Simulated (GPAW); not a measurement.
**Ru L₃-edge XANES of BaP2Ru2 (I4/mmm)**

What does one-electron theory with a core hole give for the Ru L₃ edge of BaP2Ru2 (I4/mmm)?

Main program and level: GPAW 26.7.0; X-ray absorption from dipole matrix elements to empty bands, plane-wave PAW LDA.

### Step 1. Starting point

Symmetry: I4/mmm, No. 139, tetragonal system. The conventional cell has a = 4.037 Å, b = 4.037 Å, c = 12.309 Å, α = 90.00°, β = 90.00°, γ = 90.00°. Nearest to Ba lie 10 P at 3.46 to 4.21 Å and 8 Ru at 3.68 Å and 4 Ba at 4.04 Å. Nearest to Ru lie 4 P at 2.31 Å and 4 Ru at 2.85 Å and 4 Ba at 3.68 Å. Nearest to P lie 4 Ru at 2.31 Å and 5 Ba at 3.46 to 4.21 Å and 9 P at 3.64 to 4.04 Å. Farther neighbours are not listed.

Coordinates:

```
Ba Ru P
1.0
    -2.01837    2.01837    6.15465
     2.01837   -2.01837    6.15465
     2.01837    2.01837   -6.15465
Ba Ru P
1 2 2
Direct
  0.00000 0.00000 0.00000
  0.25000 0.75000 0.50000
  0.75000 0.25000 0.50000
  0.34177 0.34177 0.00000
  0.65823 0.65823 0.00000
```

### Step 2. Ground state of the crystal

The ground state comes first: it tells whether the system has a gap, which decides how the excited electron is treated.

scf.py reads:

```python
import numpy as np
from ase import Atoms
from ase.parallel import parprint, paropen
from gpaw import GPAW, PW, FermiDirac, Mixer, MixerDif, setup_paths
from gpaw.test import gen
setup_paths.insert(0, '.')
gen('Ru', name='nch2p', xcname='LDA', corehole=(2, 1, 0), write_xml=True)
from gpaw.mpi import world
world.barrier()

atoms = Atoms('BaRu2P2',
    cell=[[-2.01837147, 2.01837147, 6.15464723],
     [2.01837147, -2.01837147, 6.15464723],
     [2.01837147, 2.01837147, -6.15464723]],
    scaled_positions=[[0, 0, 0],
     [0.25, 0.75, 0.5],
     [0.75, 0.25, 0.5],
     [0.34176861, 0.34176861, 0],
     [0.65823139, 0.65823139, 0]],
    pbc=True)
atoms.calc = calc = GPAW(legacy_gpaw=True, mode=PW(430), xc='LDA', setups={1: 'nch2p'},
    kpts={'size': (9, 9, 9), 'gamma': True}, occupations=FermiDirac(0.05),
    charge=0, mixer=Mixer(0.1, 5, 50), maxiter=150,
    convergence={'density': 0.0001}, txt='scf.txt')
energy = atoms.get_potential_energy() + calc.get_reference_energy()
ef = calc.get_fermi_level()
out = dict(energy=energy, fermi=ef, forces=atoms.get_forces().tolist())
parprint(f'all-electron energy {energy:.4f} eV, Fermi level {ef:.4f} eV')
ev = np.array([[calc.get_eigenvalues(k, s) for k in range(len(calc.get_ibz_k_points()))] for s in range(calc.get_number_of_spins())])
out['homo'], out['lumo'], out['counts'] = ev[ev < ef].max(), ev[ev > ef].min(), sorted(set((ev < ef).sum((0, 2)).tolist()))
out['filled'] = (ev[:, 0] < ef).sum(1).tolist()
import json
with paropen('out.json', 'w') as f:
    json.dump(out, f)
```

On the command line:

```
> OMP_NUM_THREADS=1 mpirun -n 4 gpaw python scf.py
```

Numbers of over 12 decimals in the logs are rounded to 6 here.

The log of the run:

```text
Input parameters:
  convergence: {density: 0.0001}
  kpts: {gamma: True,
         size: (9, 9, 9)}
  maxiter: 150
  mixer: {backend: pulay,
          beta: 0.1,
          method: separate,
          nmaxold: 5,
          weight: 50}
  mode: {ecut: 430.0,
         name: pw}
  occupations: {fixmagmom: False,
                name: fermi-dirac,
                width: 0.05}
  setups: {1: nch2p}

Initialize ...

[... PAW data sets ...]

Reference energy: -485899.815078  # eV

Spin-paired calculation

[... convergence settings ...]
Symmetries present (total): 8
  [... symmetry matrices ...]

729 k-points: 9 x 9 x 9 Monkhorst-Pack grid
75 k-points in the irreducible part of the Brillouin zone
       k-points in crystal coordinates                weights
   0:     0.00000000    0.00000000    0.00000000          1/729
   1:     0.11111111   -0.11111111    0.00000000          4/729
   2:     0.11111111   -0.11111111    0.11111111          4/729
   3:     0.11111111    0.00000000    0.00000000          8/729
   4:     0.11111111    0.11111111   -0.11111111          2/729
   5:     0.22222222   -0.22222222    0.00000000          4/729
   6:     0.22222222   -0.22222222    0.11111111          8/729
   7:     0.22222222   -0.22222222    0.22222222          4/729
   8:     0.22222222   -0.11111111    0.00000000         16/729
   9:     0.22222222   -0.11111111    0.11111111          8/729
          ...
  74:     0.44444444    0.44444444    0.44444444          8/729

Wave functions: Plane wave expansion
  Cutoff energy: 430.000 eV
  Number of coefficients (min, max): 2009, 2049
  Pulay-stress correction: 0.000000 eV/Ang^3 (de/decut=0.000000)
  Using FFTW library
  Wavefunction extrapolation:
    Improved wavefunction reuse through dual PAW basis

Occupation numbers: Fermi-Dirac:
  width: 0.0500  # eV

Eigensolver
   Davidson(niter=2)

Densities:
  Coarse grid: 35*35*35 grid
  Fine grid: 70*70*70 grid
  Total Charge: 0.000000

Density mixing:
  Method: separate
  Backend: pulay
  Linear mixing parameter: 0.1
  old densities: 5
  Width of damping distribution: 1.1
  Damping of long wavelength oscillations: 50

[... Hamiltonian set-up ...]
Number of atoms: 5
Number of atomic orbitals: 39
Number of bands in calculation: 36
Number of valence electrons: 52
Bands to converge: occupied

... initialized

Initializing position-dependent things.

Density initialized from atomic densities
Creating initial wave functions:
  36 bands from LCAO basis set

       P

       P Ru
            Ru

       Ba

Atomic positions and initial magnetic moments

Positions:
   0 Ba     0.000000    0.000000    0.000000    ( 0.0000,  0.0000,  0.0000)
   1 Ru     2.018371    0.000000    3.077324    ( 0.0000,  0.0000,  0.0000)
   2 Ru     0.000000    2.018371    3.077324    ( 0.0000,  0.0000,  0.0000)
   3 P      0.000000   -0.000000    4.206930    ( 0.0000,  0.0000,  0.0000)
   4 P     -0.000000    0.000000    8.102364    ( 0.0000,  0.0000,  0.0000)

Unit cell:
           periodic     x           y           z      points  spacing
  1. axis:    yes   -2.018371    2.018371    6.154647    35     0.1096
  2. axis:    yes    2.018371   -2.018371    6.154647    35     0.1096
  3. axis:    yes    2.018371    2.018371   -6.154647    35     0.0816

  Lengths:   6.784344   6.784344   6.784344
  Angles:  145.384469 145.384469  49.761947

Effective grid spacing dv^(1/3) = 0.1327

iter:   1   -42.353072
iter:   2   -41.877997   -0.68  -1.28
iter:   3   -41.156151   -1.12  -1.35
iter:   4   -41.222418   -1.57  -1.56
iter:   5   -40.950392   -2.14  -1.53
iter:   6   -40.977535   -1.76  -1.81
iter:   7   -40.913182   -3.01  -2.11
iter:   8   -40.910868   -2.63  -2.38
iter:   9   -40.900104c  -3.57  -2.41
iter:  10   -40.900049c  -4.78  -3.26
iter:  11   -40.900088c  -5.50  -3.39
iter:  12   -40.900039c  -5.64  -3.53
iter:  13   -40.900039c  -7.02  -3.84
iter:  14   -40.900037c  -7.27  -3.91
iter:  15   -40.900040c  -6.40  -4.01c
iter:  16   -40.900037c  -6.80  -4.21c
iter:  17   -40.900038c  -7.50c -4.46c

Converged after 17 iterations.

Dipole moment: (0.000000, -0.000000, -0.000000) |e|*Ang

Energy contributions relative to reference atoms: (reference = -485899.815078)

Kinetic:        +12.474790
Potential:      -14.451505
External:        +0.000000
XC:             -38.171215
Entropy (-ST):   -0.014722
Local:           -0.744746
SIC:             +0.000000
--------------------------
Free energy:    -40.907399
Extrapolated:   -40.900038

Showing only first 2 kpts
 Kpt  Band  Eigenvalues  Occupancy
  0    24      9.26871    1.30087
  0    25      9.26871    1.30087
  0    26      9.72314    0.00042
  0    27     10.56620    0.00000

  1    24      8.87641    1.99958
  1    25      8.90944    1.99919
  1    26      9.89226    0.00001
  1    27     10.64855    0.00000

Fermi level: 9.29975

No gap
No difference between direct/indirect transitions

Forces in eV/Ang:
  0 Ba    0.00000    0.00000    0.00000
  1 Ru    0.00000    0.00000   -0.00000
  2 Ru    0.00000    0.00000    0.00000
  3 P     0.00000    0.00000   -0.09081
  4 P     0.00000    0.00000    0.09081
Scalar-relativistic atomic LDA calculation for Ru (Ruthenium, Z=44)
Core hole in 2p state (2p occupation: 6.0)
750 radial gridpoints.
|------------------------------------------------|
|------------------------------------------------|
[... the atom generator's iteration count ...]

Energy contributions:
-------------------------
Kinetic:    +4674.876294
XC:          -128.825660
Potential:  -9070.752715
-------------------------
Total:      -4524.702080

state      eigenvalue         ekin         rmax
-----------------------------------------------
1s^2.0 :  -804.433483  1020.166156        0.022
2s^2.0 :  -115.720814   207.969246        0.123
2p^6.0 :  -103.782336   199.798902        0.098
3s^2.0 :   -20.358869    56.049526        0.362
3p^6.0 :   -16.424550    52.021510        0.355
3d^10.0:   -10.050836    46.389865        0.301
4s^2.0 :    -2.807098    13.440031        0.913
4p^6.0 :    -1.710171    10.966694        0.981
4d^7.0 :    -0.198508     5.388743        1.215
5s^1.0 :    -0.165642     1.283890        2.718
5p^0.0 :    -0.037961     0.524489        3.837
-----------------------------------------------
(units: Bohr and Hartree)

Generating PAW setup
Kinetic energy of the core from tauc = 4641.861885657562
Cutoffs:
rc(s)=2.420
rc(p)=2.430
rc(d)=2.370
rc(vbar)=2.420
rc(comp)=2.330
rc(nct)=2.430

Kinetic energy of the core states: 4543.190974
Charge: 0.0
Core electrons: 28.0
Valence electrons: 16.0
Pseudo-core charge: 0.000090
Shape function alpha=1.842
Pseudo-electron charge 6.840372
state    eigenvalue         norm
--------------------------------
4s(2) :    -2.807098     0.265815
5s(1) :    -0.165642     1.006927
4p(6) :    -1.710171     0.232766
5p(0) :    -0.037961     0.989362
4d(7) :    -0.198508     0.557875
*d    :     0.801492
--------------------------------

Diagonalizing with gridspacing h=0.050

state   all-electron     PAW
-------------------------------
4s:      -2.807098    -2.807664
4p:      -1.710171    -1.710635
4d:      -0.198508    -0.199753
*f:                    0.068975
-------------------------------
all-electron energy -485940.7151 eV, Fermi level 9.2998 eV
```

Wall time 71 s (4 MPI ranks of Arm Neoverse V2, shared host); peak memory 0.27 GiB.

The mesh shows no gap, so the system is treated as a metal and the core electron is put at the Fermi level (neutral cell).

### Step 3. Spectrum without a core hole, Ru atom 2

Without a hole the spectrum is the empty density of states of the right symmetry on the absorber, weighted by matrix elements. It needs only the small cell and serves as the baseline. The data set with a hole of occupation 0 only carries the core orbital.

The absorber has 4 P at 2.31 Å and 4 Ru at 2.85 Å (8-fold, site symmetry -4m2).

xas.py reads:

```python
import numpy as np
from ase import Atoms
from ase.parallel import parprint, paropen
from gpaw import GPAW, PW, FermiDirac, Mixer, MixerDif, setup_paths
from gpaw.test import gen
setup_paths.insert(0, '.')
gen('Ru', name='nch2p', xcname='LDA', corehole=(2, 1, 0), write_xml=True)
from gpaw.mpi import world
world.barrier()

atoms = Atoms('BaRu2P2',
    cell=[[-2.01837147, 2.01837147, 6.15464723],
     [2.01837147, -2.01837147, 6.15464723],
     [2.01837147, 2.01837147, -6.15464723]],
    scaled_positions=[[0, 0, 0],
     [0.25, 0.75, 0.5],
     [0.75, 0.25, 0.5],
     [0.34176861, 0.34176861, 0],
     [0.65823139, 0.65823139, 0]],
    pbc=True)
atoms.calc = calc = GPAW(legacy_gpaw=True, mode=PW(430), xc='LDA', setups={1: 'nch2p'},
    kpts={'size': (12, 12, 12), 'gamma': True}, occupations=FermiDirac(0.1),
    charge=0, mixer=Mixer(0.1, 5, 50), maxiter=150,
    convergence={'density': 0.0001}, txt='scf.txt')
energy = atoms.get_potential_energy() + calc.get_reference_energy()
ef = calc.get_fermi_level()
out = dict(energy=energy, fermi=ef, forces=atoms.get_forces().tolist())
parprint(f'all-electron energy {energy:.4f} eV, Fermi level {ef:.4f} eV')
ev = np.array([[calc.get_eigenvalues(k, s) for k in range(len(calc.get_ibz_k_points()))] for s in range(calc.get_number_of_spins())])
out['homo'], out['lumo'], out['counts'] = ev[ev < ef].max(), ev[ev > ef].min(), sorted(set((ev < ef).sum((0, 2)).tolist()))
out['filled'] = (ev[:, 0] < ef).sum(1).tolist()

from ase.units import Ha
from gpaw.xas import dipole_matrix_elements
nb = int(calc.get_number_of_electrons() / 2) + 73
top, nb = nb, nb + 8 + nb // 12
nscf = calc.fixed_density(kpts={'size': (9, 9, 9), 'gamma': True}, nbands=nb,
    convergence={'bands': top, 'eigenstates': 1e-5}, maxiter=60, txt='nscf.txt')
cell = atoms.cell.array
ops = [cell.T @ U.T @ np.linalg.inv(cell.T) for U in nscf.wfs.kd.symmetry.op_scc]
E = np.arange(-25, 34, 0.1)
fwhm = np.interp(E, [4, 25], [2, 3.5])
Y, X, zero, highest = 0, 0, 1e9, 1e9
for spin in range(nscf.get_number_of_spins()):
    wfs = nscf.wfs
    A = dipole_matrix_elements(wfs.setups[1])
    eps = np.zeros((wfs.kd.nibzkpts, nb))
    d = np.zeros((3, A.shape[1], wfs.kd.nibzkpts, nb), complex)
    for kpt in wfs.kpt_u:
        if kpt.s == spin and 1 in kpt.P_ani:
            eps[kpt.k] = kpt.eps_n * Ha
            d[:, :, kpt.k] = (kpt.weight * wfs.nspins / 2) ** 0.5 * np.inner(A, kpt.P_ani[1])
    world.sum(eps)
    world.sum(d)
    T = np.einsum('amkn,bmkn->abkn', d, d.conj()).real
    T = sum(np.einsum('ai,ijkn,bj->abkn', R, T, R) for R in ops) / len(ops)
    empty = eps > ef
    zero, highest = min(zero, eps[empty].min()), min(highest, eps[:, top - 1].min())
    lines = [(eps, T, empty)] if spin == 0 else lines + [(eps, T, empty)]
for eps, T, empty in lines:
    f = np.einsum('aakn->akn', T).reshape(3, -1)
    x = eps.ravel() - zero
    w = np.interp(x, E, fwhm) / 2.35482
    g = np.exp(-0.5 * ((E[:, None] - x) / w) ** 2) / (w * (2 * np.pi) ** 0.5)
    Y = Y + (f * empty.ravel()) @ g.T
    X = X + (f * ~empty.ravel()) @ g.T
out.update(E=E.round(2).tolist(), xas=Y.tolist(), xes=X.tolist(), zero=zero, valid=highest - zero, nk=len(eps), nb=nb)
for i in range(0, len(E), 10):
    parprint(f'{E[i]:7.2f}', *(f'{v:10.3e}' for v in Y[:, i]))
import json
with paropen('out.json', 'w') as f:
    json.dump(out, f)
```

On the command line:

```
> OMP_NUM_THREADS=1 mpirun -n 4 gpaw python xas.py
```

The log of the run:

```text
Input parameters:
  convergence: {density: 0.0001}
  kpts: {gamma: True,
         size: (12, 12, 12)}
  maxiter: 150
  mixer: {backend: pulay,
          beta: 0.1,
          method: separate,
          nmaxold: 5,
          weight: 50}
  mode: {ecut: 430.0,
         name: pw}
  occupations: {fixmagmom: False,
                name: fermi-dirac,
                width: 0.1}
  setups: {1: nch2p}

Initialize ...

[...]
*d    :     0.801492
--------------------------------

Diagonalizing with gridspacing h=0.050

state   all-electron     PAW
-------------------------------
4s:      -2.807098    -2.807664
4p:      -1.710171    -1.710635
4d:      -0.198508    -0.199753
*f:                    0.068975
-------------------------------
all-electron energy -485940.7166 eV, Fermi level 9.2879 eV
[...]
32.00  4.988e-06  4.988e-06  5.183e-06
  33.00  4.943e-06  4.943e-06  5.227e-06
[key lines of the parts left out:]
Converged after 17 iterations.
Dipole moment: (0.000000, -0.000000, -0.000000) |e|*Ang
Free energy:    -40.929591
Fermi level: 9.28791
```

The job ended after 4.5 min (4 MPI ranks; peak memory 0.52 GiB; 18 min of CPU time).

The Ru L₃ spectrum, Ru atom 2, no core hole (energy from the lowest empty level; intensity scaled to a mean of 1 over the first 20 eV; polarised curves are means over the symmetry-equivalent atoms):

| E (eV) | isotropic | ε ⊥ c | ε ∥ c |
| --- | --- | --- | --- |
| -2.0 | 0.01 | 0.01 | 0.01 |
| -1.5 | 0.06 | 0.06 | 0.06 |
| -1.0 | 0.18 | 0.18 | 0.18 |
| -0.5 | 0.46 | 0.47 | 0.44 |
| 0.0 | 0.93 | 0.97 | 0.86 |
| 0.5 | 1.59 | 1.69 | 1.40 |
| 1.0 | 2.27 | 2.44 | 1.94 |
| 1.5 | 2.65 | 2.84 | 2.25 |
| 2.0 | 2.54 | 2.71 | 2.22 |
| 2.5 | 2.11 | 2.19 | 1.94 |
| 3.0 | 1.70 | 1.71 | 1.69 |
| 3.5 | 1.51 | 1.49 | 1.56 |
| 4.0 | 1.44 | 1.43 | 1.47 |
| 4.5 | 1.38 | 1.40 | 1.34 |
| 5.0 | 1.26 | 1.32 | 1.16 |
| 5.5 | 1.10 | 1.16 | 0.98 |
| 6.0 | 0.95 | 1.00 | 0.84 |
| 6.5 | 0.86 | 0.89 | 0.78 |
| 7.0 | 0.83 | 0.85 | 0.79 |
| 7.5 | 0.85 | 0.86 | 0.83 |
| 8.0 | 0.88 | 0.88 | 0.89 |
| 8.5 | 0.90 | 0.89 | 0.92 |
| 9.0 | 0.91 | 0.89 | 0.93 |
| 9.5 | 0.88 | 0.87 | 0.92 |
| 10.0 | 0.84 | 0.82 | 0.87 |
| 10.5 | 0.78 | 0.77 | 0.81 |
| 11.0 | 0.74 | 0.72 | 0.76 |
| 11.5 | 0.71 | 0.70 | 0.73 |
| 12.0 | 0.70 | 0.70 | 0.71 |
| 12.5 | 0.70 | 0.69 | 0.71 |
| 13.0 | 0.68 | 0.68 | 0.70 |
| 13.5 | 0.65 | 0.64 | 0.67 |
| 14.0 | 0.61 | 0.60 | 0.63 |
| 14.5 | 0.56 | 0.56 | 0.58 |
| 15.0 | 0.53 | 0.53 | 0.54 |
| 15.5 | 0.51 | 0.51 | 0.51 |
| 16.0 | 0.51 | 0.52 | 0.49 |
| 16.5 | 0.52 | 0.53 | 0.49 |
| 17.0 | 0.53 | 0.55 | 0.51 |
| 17.5 | 0.55 | 0.57 | 0.53 |
| 18.0 | 0.57 | 0.59 | 0.55 |
| 18.5 | 0.59 | 0.60 | 0.56 |
| 19.0 | 0.59 | 0.60 | 0.57 |
| 19.5 | 0.59 | 0.60 | 0.57 |
| 20.0 | 0.58 | 0.59 | 0.57 |
| 20.5 | 0.57 | 0.57 | 0.56 |
| 21.0 | 0.56 | 0.56 | 0.56 |
| 21.5 | 0.55 | 0.55 | 0.56 |
| 22.0 | 0.55 | 0.54 | 0.56 |
| 22.5 | 0.55 | 0.54 | 0.56 |
| 23.0 | 0.55 | 0.54 | 0.56 |
| 23.5 | 0.55 | 0.54 | 0.56 |
| 24.0 | 0.54 | 0.54 | 0.56 |
| 24.5 | 0.54 | 0.53 | 0.56 |
| 25.0 | 0.54 | 0.53 | 0.56 |
| 25.5 | 0.53 | 0.52 | 0.55 |
| 26.0 | 0.52 | 0.51 | 0.55 |
| 26.5 | 0.52 | 0.51 | 0.54 |
| 27.0 | 0.52 | 0.51 | 0.54 |
| 27.5 | 0.52 | 0.51 | 0.53 |
| 28.0 | 0.52 | 0.52 | 0.53 |
| 28.5 | 0.52 | 0.52 | 0.53 |
| 29.0 | 0.52 | 0.52 | 0.53 |
| 29.5 | 0.52 | 0.51 | 0.52 |
| 30.0 | 0.51 | 0.50 | 0.51 |
| 30.5 | 0.49 | 0.49 | 0.50 |
| 31.0 | 0.48 | 0.47 | 0.49 |
| 31.5 | 0.47 | 0.46 | 0.48 |
| 32.0 | 0.46 | 0.45 | 0.47 |

Main maxima below 30 eV (height): 1.6 eV (2.67), 8.8 eV (0.91) and 19.0 eV (0.59). At an L edge the dipole rule selects empty d (and weakly s) states on the absorber, and the strong line at the onset measures the empty part of its d band.

The same matrix elements for filled bands give the Ru L₃ emission of Ru atom 2 (ground-state approximation; energy from the lowest empty level, largest value 1):

| E (eV) | emission |
| --- | --- |
| -24.00 | 0.00 |
| -23.25 | 0.00 |
| -22.50 | 0.00 |
| -21.75 | 0.00 |
| -21.00 | 0.00 |
| -20.25 | 0.00 |
| -19.50 | 0.00 |
| -18.75 | 0.00 |
| -18.00 | 0.00 |
| -17.25 | 0.00 |
| -16.50 | 0.00 |
| -15.75 | 0.00 |
| -15.00 | 0.00 |
| -14.25 | 0.00 |
| -13.50 | 0.00 |
| -12.75 | 0.00 |
| -12.00 | 0.01 |
| -11.25 | 0.03 |
| -10.50 | 0.03 |
| -9.75 | 0.01 |
| -9.00 | 0.00 |
| -8.25 | 0.00 |
| -7.50 | 0.01 |
| -6.75 | 0.07 |
| -6.00 | 0.19 |
| -5.25 | 0.38 |
| -4.50 | 0.54 |
| -3.75 | 0.60 |
| -3.00 | 0.65 |
| -2.25 | 0.84 |
| -1.50 | 1.00 |
| -0.75 | 0.83 |
| 0.00 | 0.42 |
| 0.75 | 0.13 |
| 1.50 | 0.02 |
| 2.25 | 0.00 |
| 3.00 | 0.00 |

Emission maxima: -1.4 eV (1.00).

### Step 4. Supercell without a hole, the energy reference

The photon energy needs a difference of total energies, so the cell and mesh of the coming hole run are first run without a hole.

scf.py: that of step 2 with these lines changed.

```diff
@@ -10,14 +10,29 @@
 
-atoms = Atoms('BaRu2P2',
-    cell=[[-2.01837147, 2.01837147, 6.15464723],
-     [2.01837147, -2.01837147, 6.15464723],
-     [2.01837147, 2.01837147, -6.15464723]],
+atoms = Atoms('Ba4Ru8P8',
+    cell=[[2.01837147, -2.01837147, -6.15464723],
+     [0, -8.07348589, 0],
+     [-8.07348589, 0, 0]],
     scaled_positions=[[0, 0, 0],
-     [0.25, 0.75, 0.5],
-     [0.75, 0.25, 0.5],
-     [0.34176861, 0.34176861, 0],
-     [0.65823139, 0.65823139, 0]],
+     [0, 0.5, 0],
+     [0, 0, 0.5],
+     [0, 0.5, 0.5],
+     [0.5, 0.125, 0.625],
+     [0.5, 0.625, 0.625],
+     [0.5, 0.125, 0.125],
+     [0.5, 0.625, 0.125],
+     [0.5, 0.875, 0.875],
+     [0.5, 0.375, 0.875],
+     [0.5, 0.875, 0.375],
+     [0.5, 0.375, 0.375],
+     [0.31646278, 0.1708843, 0.8291157],
+     [0.31646278, 0.6708843, 0.8291157],
+     [0.31646278, 0.1708843, 0.32911569],
+     [0.31646278, 0.6708843, 0.32911569],
+     [0.68353722, 0.32911569, 0.6708843],
+     [0.68353722, 0.8291157, 0.6708843],
+     [0.68353722, 0.32911569, 0.1708843],
+     [0.68353722, 0.8291157, 0.1708843]],
     pbc=True)
-atoms.calc = calc = GPAW(legacy_gpaw=True, mode=PW(430), xc='LDA', setups={1: 'nch2p'},
-    kpts={'size': (9, 9, 9), 'gamma': True}, occupations=FermiDirac(0.05),
+atoms.calc = calc = GPAW(legacy_gpaw=True, mode=PW(430), xc='LDA', setups={4: 'nch2p'},
+    kpts={'size': (4, 3, 3), 'gamma': True}, occupations=FermiDirac(0.1),
     charge=0, mixer=Mixer(0.1, 5, 50), maxiter=150,
```

On the command line:

```
> OMP_NUM_THREADS=1 mpirun -n 4 gpaw python scf.py
```

The log of the run:

```text
Input parameters:
  convergence: {density: 0.0001}
  kpts: {gamma: True,
         size: (4, 3, 3)}
  maxiter: 150
  mixer: {backend: pulay,
          beta: 0.1,
          method: separate,
          nmaxold: 5,
          weight: 50}
  mode: {ecut: 430.0,
         name: pw}
  occupations: {fixmagmom: False,
                name: fermi-dirac,
                width: 0.1}
  setups: {4: nch2p}

Initialize ...

[...]
5s(1) :    -0.165642     1.006927
4p(6) :    -1.710171     0.232766
5p(0) :    -0.037961     0.989362
4d(7) :    -0.198508     0.557875
*d    :     0.801492
--------------------------------

Diagonalizing with gridspacing h=0.050

state   all-electron     PAW
-------------------------------
4s:      -2.807098    -2.807664
4p:      -1.710171    -1.710635
4d:      -0.198508    -0.199753
*f:                    0.068975
-------------------------------
all-electron energy -1943762.8252 eV, Fermi level 9.3036 eV
[key lines of the parts left out:]
Converged after 18 iterations.
Dipole moment: (0.000000, 0.000000, 0.000000) |e|*Ang
Free energy:   -163.689320
Fermi level: 9.30364
```

Elapsed: 3.1 min, on 4 MPI ranks; peak memory 0.5 GiB.

Reference energy: -1943762.825 eV with the cores included.

(Part 1 of 3 ends here.)

[Banner, clock and machine lines of the logs are left out without a mark of their own.]

[Logs are printed without paths, hosts, clocks, repeated set-up lines and the standing remarks that a program may print on its own settings, such as how far it seeks lower states.]

[Hosts, paths, dates, database ids (printed as entryN), source tags and the programs' standing remarks are cut or masked in the printed files.]

[Lists of maxima count a maximum above −3 eV only where it reaches 4 % of the highest in the window and stands out from its surroundings by 2 % of it (1.5 % where it reaches 55 %); shoulders and weaker maxima are passed over, and of the rest the first, up to two pre-edge ones and the few strongest are named.]
